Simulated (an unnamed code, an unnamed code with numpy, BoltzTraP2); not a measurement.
## Cs2Se: Seebeck coefficient, 900 K against p-type doping, fitted and tested on a withheld row

System: Cs2Se, 2 Cs and 1 Se in the cell, space group R-3m. Cell as run: a = 5.744, b = 5.744, c = 5.744 Å, angles 60.0, 60.0, 60.0°, 3 atoms. From the study “Carriers in Cs2Se”.

Method: DFT LDA, scalar-relativistic, plane waves, PAW (unnamed code). Settings shared by all rows: cutoff 420 eV. Semilocal functionals usually give gaps that are too small, and light masses that are too light along with them. Spin–orbit coupling is left out, which can shift and split bands of the heavier elements. If the crystal is layered, the relaxed spacing and all that follows from it lack the dispersion forces that bind the layers.

Boltzmann transport in rigid bands with a constant relaxation time, without phonon drag. Mean of the diagonal.

The table, with one value held back:

```tsv
p-type doping (cm⁻³)	Seebeck coefficient, 900 K (μV/K)
1.000e17	1031.8
1.000e18	861.7
3.000e18	767.3
1.000e19	663.5
3.000e19	?
1.000e20	465.2
3.000e20	370.7
1.000e21	267.6
```

Q: Fit the rows given and predict the Seebeck coefficient, 900 K at p-type doping = 3.000e19 cm⁻³.

**Law.** For a non-degenerate semiconductor the Seebeck coefficient moves by (k/e) ln 10 = 198 μV/K for each decade of carriers, a straight line in log10 n. Only rows with |S| over 200 μV/K (a picked bound, near the onset of degeneracy) and past any maximum of |S| are used. In symbols, S = c0 + c1 log10 n, with Seebeck coefficient, 900 K in μV/K.

**Fit.** Least squares on 7 rows: the means are 19.1363 for log10 n and 632.543 for the value; the sums about the means are Sxx = 12.325 and Sxy = -2382.12. So c1 = Sxy/Sxx = -193.275 and c0 = 632.543 − c1 × 19.1363 = 4331.1.

```tsv
p-type doping (cm⁻³)	log10 n	computed	fit	computed − fit
1.000e17	17	1031.8	1045.43	-13.63
1.000e18	18	861.7	852.15	9.55
3.000e18	18.477	767.3	759.96	7.34
1.000e19	19	663.5	658.88	4.62
1.000e20	20	465.2	465.60	-0.40
3.000e20	20.477	370.7	373.41	-2.71
1.000e21	21	267.6	272.33	-4.73
```

The slope is -193 μV/K a decade, 97 % of the non-degenerate 198.

**Prediction.** At p-type doping = 3.000e19 cm⁻³, log10 n = 19.477, so the law predicts 566.68 μV/K. The computed value is 568.9 μV/K, 2.22 above the prediction (0.4 % of it). The row lies between fitted rows, so this is an interpolation. The miss is smaller than the rms residual of the fit, 7.39.

Measured cost of this study's runs, whether or not they are used above (unnamed code, LDA, Cs2Se, 3 atoms, k-mesh 6×6×6, cutoff 420 eV), all on 2 threads of Arm Neoverse V1, shared host:

| run | dense mesh | runs | wall time |
| --- | --- | --- | --- |
| SCF | – | 2 | 2.6 to 3.5 s each |
| cell relaxation | – | 3 | 5.8 to 17 s each |
| SCF, dense-mesh levels and bands, from a saved state | 12×12×12 | 1 | 14 s |
| SCF and states at listed k-points, from a saved state | – | 1 | 11 s |

[Launcher and loader lines and one remark on files are left out of these logs.]

[Logs are printed without paths, hosts, clocks, repeated set-up lines and the standing remarks that a program may print on its own settings, such as how far it seeks lower states.]

[Hosts, paths, dates, database ids (printed as entryN), source tags and the programs' standing remarks are cut or masked in the printed files.]
